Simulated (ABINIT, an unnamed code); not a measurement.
**Te2Mo (P6_3/mmc): one start, several treatments of the self-energy**

How much does the gap of Te2Mo (P6_3/mmc) depend on the approximation to the self-energy?

Calculated with ABINIT 10.8.3; PBE and many-body steps on it, plane waves.

**The experiments to reproduce.**

- Gap 0.96 ± 0.02 eV: smallest (indirect) quasiparticle gap from STS band onsets; scanning tunneling spectroscopy; 77 K; bulk crystal (um-thick flakes cleaved in ultrahigh vacuum) (“Surface transport and band gap structure of exfoliated 2H-MoTe2 crystals”, 2014, arxiv:1407.1219).

- Gap 1.06 eV: direct gap at K (A transition); photoreflectance; 295 K; bulk crystal (commercial Bridgman-grown bulk crystal) (“Photoacoustic and modulated reflectance studies of indirect and direct band gap in van der Waals crystals”, 2017, pmc:5684221).

- Gap 0.94 eV: indirect optical gap from PL (phonon-assisted emission peak); photoluminescence; 300 K; bulk crystal (thick exfoliated flake, about 50 layers or more) (“Direct versus indirect band gap emission and exciton-exciton annihilation in atomically thin molybdenum ditelluride (MoTe2)”, 2016, arxiv:1602.03071).

- Gap 0.88 ± 0.05 eV: indirect optical gap from extrapolated square root of absorption; phonon energy not resolved; optical transmission spectroscopy; 300 K; bulk crystal (exfoliated flakes 32 nm to 20 um thick, from chemical vapour transport crystal) (“Surface transport and band gap structure of exfoliated 2H-MoTe2 crystals”, 2014, arxiv:1407.1219).

- Gap 1.03 eV: direct optical gap (A exciton hot luminescence) from PL; photoluminescence; 300 K; bulk crystal (thick exfoliated flake, about 50 layers or more) (“Direct versus indirect band gap emission and exciton-exciton annihilation in atomically thin molybdenum ditelluride (MoTe2)”, 2016, arxiv:1602.03071).

This is a selection; 1 further report is not listed.

### Step 1. Set-up

It takes space group P6_3/mmc (No. 194, hexagonal). The conventional cell has a = 3.518 Å, b = 3.518 Å, c = 13.974 Å, α = 90.00°, β = 90.00°, γ = 120.00°. Nearest to Te lie 3 Mo at 2.72 Å. Mo has 6 Te at 2.72 Å nearest. Farther neighbours and most contacts between anions are not listed.

The cell and positions come from the Crystallography Open Database and are kept as given unless a step says otherwise. Spin-orbit coupling is left out unless a step names it.

### Step 2. Empty states on the mesh, 3×3×1 mesh, 824 bands

This step: ABINIT 10.8.3; DFT, PBE, plane waves, norm-conserving pseudopotentials.

The sums over transitions need many empty states on a uniform mesh; this step solves for them.

Input file run.abi:

```
acell 3*1.0 Angstrom
rprim 
  3.518200000003 -0.000000000001 0.000000000000
  -1.759100000001 3.046850575598 0.000000000000
  0.000000000000 0.000000000000 13.973600000000
ntypat 2
znucl 52 42
natom 6
typat 1 1 1 1 2 2
xred 
  0.333333333333 0.666666666667 0.621000000000
  0.666666666667 0.333333333333 0.121000000000
  0.333333333333 0.666666666667 0.879000000000
  0.666666666667 0.333333333333 0.379000000000
  0.333333333333 0.666666666667 0.250000000000
  0.666666666667 0.333333333333 0.750000000000
pp_dirpath "pseudos"
pseudos "Te.upf, Mo.upf"
ecut 39
ngkpt 3 3 1
nshiftk 1
shiftk 0 0 0
kptopt 1
chksymbreak 0
iscf -2
irdden 1
istwfk *1
nband 824
nbdbuf 74
tolwfr 1e-09
nstep 60
prtvol 0
indata_prefix "in"
outdata_prefix "out"
tmpdata_prefix "tmp"
```

Launch:

```
> OMP_NUM_THREADS=1 mpirun -n 8 abinit run.abi > log
```

Numbers of over 12 decimals in the logs are rounded to 6 here.

What it wrote:

```text
.Version 10.8.3 of ABINIT. v10.8.2 released Aug 2026.

 Symmetries : space group P6_3/m m c (#194); Bravais hP (primitive hexag.)
[... echo of the input left out ...]
== DATASET  1 ==================================================================
-   mpi_nproc: 8, omp_nthreads: 1 (-1 if OMP is not activated)
-    --> not optimal distribution: autoparal keyword recommended in input file <--

--- !DatasetInfo
iteration_state: {dtset: 1, }
dimensions: {natom: 6, nkpt: 3, mband: 824, nsppol: 1, nspinor: 1, nspden: 1, mpw: 11799, }
cutoff_energies: {ecut:  39.0, pawecutdg:  -1.0, }
[...]
6.00125    6.00705    6.01004    6.02272    6.02276    6.04299    6.05082    6.05184
   6.06265    6.07905    6.08252    6.09009    6.09744    6.09900    6.10084    6.10537
 prteigrs : prtvol=0 or 1, do not print more k-points.

== END DATASET(S) ==============================================================
================================================================================

 -outvars: echo values of variables after computation  --------
            nband         824
             nkpt           3
          spgroup         194
 [... the other variables as echoed above ...]

 Calculation completed.
```

The job ended after 24 min (8 MPI ranks of Intel Xeon Platinum 8488C (Sapphire Rapids), shared host; peak memory 1.5 GiB; 3.2 h of CPU time).

Numbers from this step:

- gap: 0.9744 eV
- k of the valence top: 0, 0, 0
- k of the conduction bottom: 0.3333, 0.3333, 0
- least direct gap: 1.038 eV
- k points computed: 3
- lowest point of the top converged band, above the valence top: 144.1156 eV

On this mesh the gap is 0.974 eV.

The density comes from a self-consistent run that is not shown.

### Step 3. Screening, 3×3×1 mesh, 342 bands, screening to 141.5 eV

The RPA dielectric matrix is built and inverted for each q.

This step: RPA screening on PBE, plane waves, norm-conserving pseudopotentials.

Changes to run.abi since step 2:

```diff
@@ -24,10 +24,11 @@
 chksymbreak 0
-iscf -2
-irdden 1
 istwfk *1
-nband 824
-nbdbuf 74
-tolwfr 1e-09
-nstep 60
-prtvol 0
+occopt 1
+irdwfk 1
+optdriver 3
+nband 342
+ecuteps 5.2
+inclvkb 2
+awtr 1
+symchi 1
 indata_prefix "in"
```

What it wrote:

```text
.Version 10.8.3 of ABINIT. v10.8.2 released Aug 2026.

 Symmetries : space group P6_3/m m c (#194); Bravais hP (primitive hexag.)
[... echo of the input left out ...]
== DATASET  1 ==================================================================
-   mpi_nproc: 8, omp_nthreads: 1 (-1 if OMP is not activated)

--- !DatasetInfo
iteration_state: {dtset: 1, }
dimensions: {natom: 6, nkpt: 3, mband: 342, nsppol: 1, nspinor: 1, nspden: 1, mpw: 11799, }
cutoff_energies: {ecut:  39.0, pawecutdg:  -1.0, }
electrons: {nelect:   1.24000000E+02, charge:   0.00000000E+00, occopt:   1.00000000E+00, tsmear:   1.00000000E-02, }

 SCREENING: Calculation of the susceptibility and dielectric matrices

 Based on a program developped by R.W. Godby, V. Olevano, G. Onida, and L. Reining.
 Incorporated in ABINIT by V. Olevano, G.-M. Rignanese, and M. Torrent.
.Using double precision arithmetic ; gwpc =  8

[... cell and pseudopotentials left out ...]
--------------------------------------------------------------------------------

 ==== K-mesh for the wavefunctions ====
 Number of points in the irreducible wedge :     3
[... list of points left out ...]
 Together with 24 symmetry operations and time-reversal symmetry
 yields     9 points in the full Brillouin Zone.

 ==== Q-mesh for the screening function ====
 Number of points in the irreducible wedge :     3
[... list of points left out ...]
 Together with 24 symmetry operations and time-reversal symmetry
 yields     9 points in the full Brillouin Zone.

 setmesh: FFT mesh size selected  =    24x   24x  108
          total number of points  =        62208

 vcoul_init : cutoff-mode = AUXILIARY_FUNCTION
 q-points for optical limit:   1
     1)      0.000010    0.000020    0.000030

- screening: taking advantage of time-reversal symmetry
- Maximum band index for partially occupied states nbvw = 62
- Remaining bands to be divided among processors   nbcw = 280
- Number of bands treated by each node ~35

 Number of electrons calculated from density =  124.0000; Expected =  124.0000
 average of density, n =  0.122672
 r_s =    1.2485
 omega_plasma =   33.7853 [eV]

 calculating chi0 at frequencies [eV] :
  1    0.000000E+00    0.000000E+00
  2    0.000000E+00    3.378533E+01

--------------------------------------------------------------------------------
  q-point number  1        q = ( 0.000000, 0.000000, 0.000000) [r.l.u.]
--------------------------------------------------------------------------------
[... chi0 elements left out ...]
 For q-point:  0.000010 0.000020 0.000030
  dielectric constant =  20.4259
  dielectric constant without local fields =  23.1501

  Average fulfillment of the sum rule on Im[epsilon] for q-point    1 :     74.48  [%]
[... wings left out ...]
  q-point number  2        q = ( 0.333333, 0.000000, 0.000000) [r.l.u.]
--------------------------------------------------------------------------------
[... chi0 elements left out ...]
  Average fulfillment of the sum rule on Im[epsilon] for q-point    2 :     71.51  [%]

 [... 1 further q-points ...]
```

Elapsed: 2.7 min, on 8 MPI ranks; peak memory 4.6 GiB.

This step gave:

```
ε∞ with local fields, on this mesh, along the program's q direction : 20.43
the same without local fields                                       : 23.15
plasma frequency                                                    : 33.79 eV
plane waves in the screening matrix                                 : 573
```

Local fields lower ε∞ by 12 %. On a Γ-centred mesh this coarse the value itself is usually too large, while a short band sum pulls it down.

### Step 4. G0W0, Godby-Needs plasmon pole

The self-energy is evaluated for the states that the input lists, and the levels follow from it, in one-shot runs by the linearised quasiparticle equation.

This step: G0W0 on PBE, plane waves, norm-conserving pseudopotentials.

Changes to run.abi since step 3:

```diff
@@ -27,8 +27,17 @@
 irdwfk 1
-optdriver 3
+optdriver 4
 nband 342
+gwcalctyp 0
+ecutsigx 39
+symsigma 1
+nkptgw 2
+kptgw 
+  0.0000000000 0.0000000000 0.0000000000
+  0.3333333333 0.3333333333 0.0000000000
+bdgw 
+  61 64
+  61 64
 ecuteps 5.2
-inclvkb 2
-awtr 1
-symchi 1
+irdscr 1
+ppmodel 1
 indata_prefix "in"
```

What it wrote:

```text
.Version 10.8.3 of ABINIT. v10.8.2 released Aug 2026.

 Symmetries : space group P6_3/m m c (#194); Bravais hP (primitive hexag.)
[... echo of the input left out ...]
== DATASET  1 ==================================================================
-   mpi_nproc: 8, omp_nthreads: 1 (-1 if OMP is not activated)

--- !DatasetInfo
iteration_state: {dtset: 1, }
dimensions: {natom: 6, nkpt: 3, mband: 342, nsppol: 1, nspinor: 1, nspden: 1, mpw: 11799, }
cutoff_energies: {ecut:  39.0, pawecutdg:  -1.0, }
electrons: {nelect:   1.24000000E+02, charge:   0.00000000E+00, occopt:   1.00000000E+00, tsmear:   1.00000000E-02, }

 SIGMA: Calculation of the GW corrections

 Based on a program developped by R.W. Godby, V. Olevano, G. Onida, and L. Reining.
 Incorporated in ABINIT by V. Olevano, G.-M. Rignanese, and M. Torrent.
.Using double precision arithmetic ; gwpc =  8

[... cell and pseudopotentials left out ...]
--------------------------------------------------------------------------------

 ==== K-mesh for the wavefunctions ====
 Number of points in the irreducible wedge :     3
[... list of points left out ...]
 Together with 24 symmetry operations and time-reversal symmetry
 yields     9 points in the full Brillouin Zone.

 ==== Q-mesh for screening function ====
 Number of points in the irreducible wedge :     3
[... list of points left out ...]
 Together with 24 symmetry operations and time-reversal symmetry
 yields     9 points in the full Brillouin Zone.

 vcoul_init : cutoff-mode = AUXILIARY_FUNCTION
 q-points for optical limit:   1
     1)      0.000010    0.000020    0.000030
 setmesh: FFT mesh size selected  =    36x   36x  150
          total number of points  =       194400

 Number of electrons calculated from density =  124.0000; Expected =  124.0000
 average of density, n =  0.122672
 r_s =    1.2485
 omega_plasma =   33.7853 [eV]

 === KS Band Gaps ===
  >>>> For spin  1
   Minimum direct gap =   1.0383 [eV], located at k-point      :   0.3333  0.3333  0.0000
   Fundamental gap    =   0.9744 [eV], Top of valence bands at :   0.0000  0.0000  0.0000
                                       Bottom of conduction at :   0.3333  0.3333  0.0000
 SIGMA fundamental parameters:
 PLASMON POLE MODEL  1
 number of plane-waves for SigmaX                11799
 number of plane-waves for SigmaC and W            573
 number of plane-waves for wavefunctions         11799
 number of bands                                   342
 number of independent spin polarizations            1
 number of spinorial components                      1
 number of k-points in IBZ                           3
 number of q-points in IBZ                           3
 number of symmetry operations                      24
 number of k-points in BZ                            9
 number of q-points in BZ                            9
 number of frequencies for dSigma/dE                 9
 frequency step for dSigma/dE [eV]                0.25
 number of omega for Sigma on real axis              0
 max omega for Sigma on real axis  [eV]           0.00
 zcut for avoiding poles [eV]                     0.10

 EPSILON^-1 parameters (SCR file):
 dimension of the eps^-1 matrix on file            573
 dimension of the eps^-1 matrix used               573
 number of plane-waves for wavefunctions         11799
 number of bands                                   342
 number of q-points in IBZ                           3
 number of frequencies                               2
 number of real frequencies                          1
 number of imag frequencies                          1

 matrix elements of self-energy operator (all in [eV])

 Perturbative Calculation

--- !SelfEnergy_ee
iteration_state: {dtset: 1, }
kpoint     : [   0.000,    0.000,    0.000, ]
spin       : 1
KS_gap     :    2.904
QP_gap     :    3.125
Delta_QP_KS:    0.221
data: !SigmaeeData |
     Band     E0 <VxcDFT>   SigX SigC(E0)      Z dSigC/dE  Sig(E)    E-E0       E
       61   9.602 -13.464 -15.349   1.352   0.802  -0.247 -13.892  -0.427   9.175
       62   9.928 -16.262 -16.780   0.552   0.779  -0.284 -16.235   0.026   9.955
       63  12.832 -15.025 -10.693  -4.021   0.794  -0.260 -14.778   0.247  13.080
       64  12.832 -15.025 -10.693  -4.021   0.794  -0.260 -14.778   0.247  13.080

--- !SelfEnergy_ee
iteration_state: {dtset: 1, }
kpoint     : [   0.333,    0.333,    0.000, ]
spin       : 1
KS_gap     :    1.038
QP_gap     :    1.455
Delta_QP_KS:    0.417
data: !SigmaeeData |
     Band     E0 <VxcDFT>   SigX SigC(E0)      Z dSigC/dE  Sig(E)    E-E0       E
       61   9.625 -15.512 -16.602   1.096   0.775  -0.290 -15.507   0.005   9.630
       62   9.864 -16.259 -17.224   1.050   0.774  -0.293 -16.193   0.066   9.930
       63  10.903 -17.026 -12.263  -4.136   0.769  -0.300 -16.544   0.483  11.385
       64  10.903 -17.026 -12.263  -4.136   0.769  -0.300 -16.544   0.483  11.385

== END DATASET(S) ==============================================================
================================================================================

 -outvars: echo values of variables after computation  --------
           etotal      0.0000000000E+00
            nband         342
             nkpt           3
          spgroup         194
 [... the other variables as echoed above ...]

 Calculation completed.
```

It took 22 s on 8 MPI ranks; peak memory 2.7 GiB; 3 min of CPU time.

Numbers from this step:

```
G0W0 gap on the points computed              : 1.430 eV
starting gap on the mesh                     : 0.9744 eV
k of the valence top                         : 0, 0, 0
k of the conduction bottom                   : 0.3333, 0.3333, 0
Z at the valence top                         : 0.779
Z at the conduction bottom                   : 0.769
least direct G0W0 gap on the computed points : 1.455 eV
```

The gap on the mesh goes from 0.97 eV to 1.43 eV, a correction of +0.46 eV.

### Step 5. G0W0, Engel-Farid plasmon pole

Changes to run.abi since step 4:

```diff
@@ -41,3 +41,3 @@
 irdscr 1
-ppmodel 1
+ppmodel 4
 indata_prefix "in"
```

What it wrote:

```text
.Version 10.8.3 of ABINIT. v10.8.2 released Aug 2026.

 Symmetries : space group P6_3/m m c (#194); Bravais hP (primitive hexag.)
[... echo of the input left out ...]
== DATASET  1 ==================================================================
-   mpi_nproc: 8, omp_nthreads: 1 (-1 if OMP is not activated)

--- !DatasetInfo
iteration_state: {dtset: 1, }
dimensions: {natom: 6, nkpt: 3, mband: 342, nsppol: 1, nspinor: 1, nspden: 1, mpw: 11799, }
cutoff_energies: {ecut:  39.0, pawecutdg:  -1.0, }
electrons: {nelect:   1.24000000E+02, charge:   0.00000000E+00, occopt:   1.00000000E+00, tsmear:   1.00000000E-02, }

 SIGMA: Calculation of the GW corrections

 Based on a program developped by R.W. Godby, V. Olevano, G. Onida, and L. Reining.
 Incorporated in ABINIT by V. Olevano, G.-M. Rignanese, and M. Torrent.
.Using double precision arithmetic ; gwpc =  8

[... cell and pseudopotentials left out ...]
--------------------------------------------------------------------------------

 ==== K-mesh for the wavefunctions ====
 Number of points in the irreducible wedge :     3
[... list of points left out ...]
 Together with 24 symmetry operations and time-reversal symmetry
 yields     9 points in the full Brillouin Zone.

 ==== Q-mesh for screening function ====
 Number of points in the irreducible wedge :     3
[... list of points left out ...]
 Together with 24 symmetry operations and time-reversal symmetry
 yields     9 points in the full Brillouin Zone.

 vcoul_init : cutoff-mode = AUXILIARY_FUNCTION
 q-points for optical limit:   1
     1)      0.000010    0.000020    0.000030
 setmesh: FFT mesh size selected  =    36x   36x  150
          total number of points  =       194400

 Number of electrons calculated from density =  124.0000; Expected =  124.0000
[...]
number of omega for Sigma on real axis              0
 max omega for Sigma on real axis  [eV]           0.00
 zcut for avoiding poles [eV]                     0.10

 EPSILON^-1 parameters (SCR file):
 dimension of the eps^-1 matrix on file            573
 dimension of the eps^-1 matrix used               573
 number of plane-waves for wavefunctions         11799
 number of bands                                   342
 number of q-points in IBZ                           3
 number of frequencies                               2
 number of real frequencies                          1
 number of imag frequencies                          1

 matrix elements of self-energy operator (all in [eV])

 Perturbative Calculation

--- !SelfEnergy_ee
iteration_state: {dtset: 1, }
kpoint     : [   0.000,    0.000,    0.000, ]
spin       : 1
KS_gap     :    2.904
QP_gap     :    3.119
Delta_QP_KS:    0.214
data: !SigmaeeData |
     Band     E0 <VxcDFT>   SigX SigC(E0)      Z dSigC/dE  Sig(E)    E-E0       E
       61   9.602 -13.464 -15.349   1.160   0.809  -0.237 -14.051  -0.586   9.016
       62   9.928 -16.262 -16.780   0.404   0.782  -0.279 -16.351  -0.089   9.839
       63  12.832 -15.025 -10.693  -4.176   0.798  -0.253 -14.900   0.125  12.957
[...]
--- !SelfEnergy_ee
iteration_state: {dtset: 1, }
kpoint     : [   0.333,    0.333,    0.000, ]
spin       : 1
KS_gap     :    1.038
QP_gap     :    1.462
Delta_QP_KS:    0.424
data: !SigmaeeData |
     Band     E0 <VxcDFT>   SigX SigC(E0)      Z dSigC/dE  Sig(E)    E-E0       E
[...]
63  10.903 -17.026 -12.263  -4.276   0.773  -0.294 -16.649   0.377  11.280
       64  10.903 -17.026 -12.263  -4.276   0.773  -0.294 -16.649   0.377  11.280

== END DATASET(S) ==============================================================
================================================================================

 -outvars: echo values of variables after computation  --------
           etotal      0.0000000000E+00
            nband         342
             nkpt           3
          spgroup         194
 [... the other variables as echoed above ...]

 Calculation completed.
```

Run time: 16 s. Hardware: 8 MPI ranks; peak memory 2.5 GiB; 2.1 min of CPU time.

Numbers from this step:

```
G0W0 gap on the points computed              : 1.441 eV
starting gap on the mesh                     : 0.9744 eV
k of the valence top                         : 0, 0, 0
k of the conduction bottom                   : 0.3333, 0.3333, 0
Z at the valence top                         : 0.782
Z at the conduction bottom                   : 0.773
least direct G0W0 gap on the computed points : 1.462 eV
```

Against G0W0 in ABINIT (3×3×1 mesh, 342 bands, screening to 141.5 eV, Godby-Needs plasmon pole), the gap moves by +0.011 eV.

(Part 1 of 2 ends here.)

[Paths, hosts, dates, memory and timing lines, banners, echoed tables and standing remarks are left out of the program output.]

[Logs are printed without paths, hosts, clocks, repeated set-up lines and the standing remarks that a program may print on its own settings, such as how far it seeks lower states.]

[Runs of the session that timed out or met a known fault of the program may be left out.]

[Hosts, paths, dates, database ids (printed as entryN), source tags and the programs' standing remarks are cut or masked in the printed files.]

[G0W0 gaps are taken among the corrected bands and points alone; a level outside them can change the order at an edge.]

[Where the unnamed code stands beside ABINIT at settings called matched, ABINIT's density can come from a denser mesh and the files from another edition; pairs whose starting gaps differed by over 0.03 eV were left out, so agreement reads better than it is.]
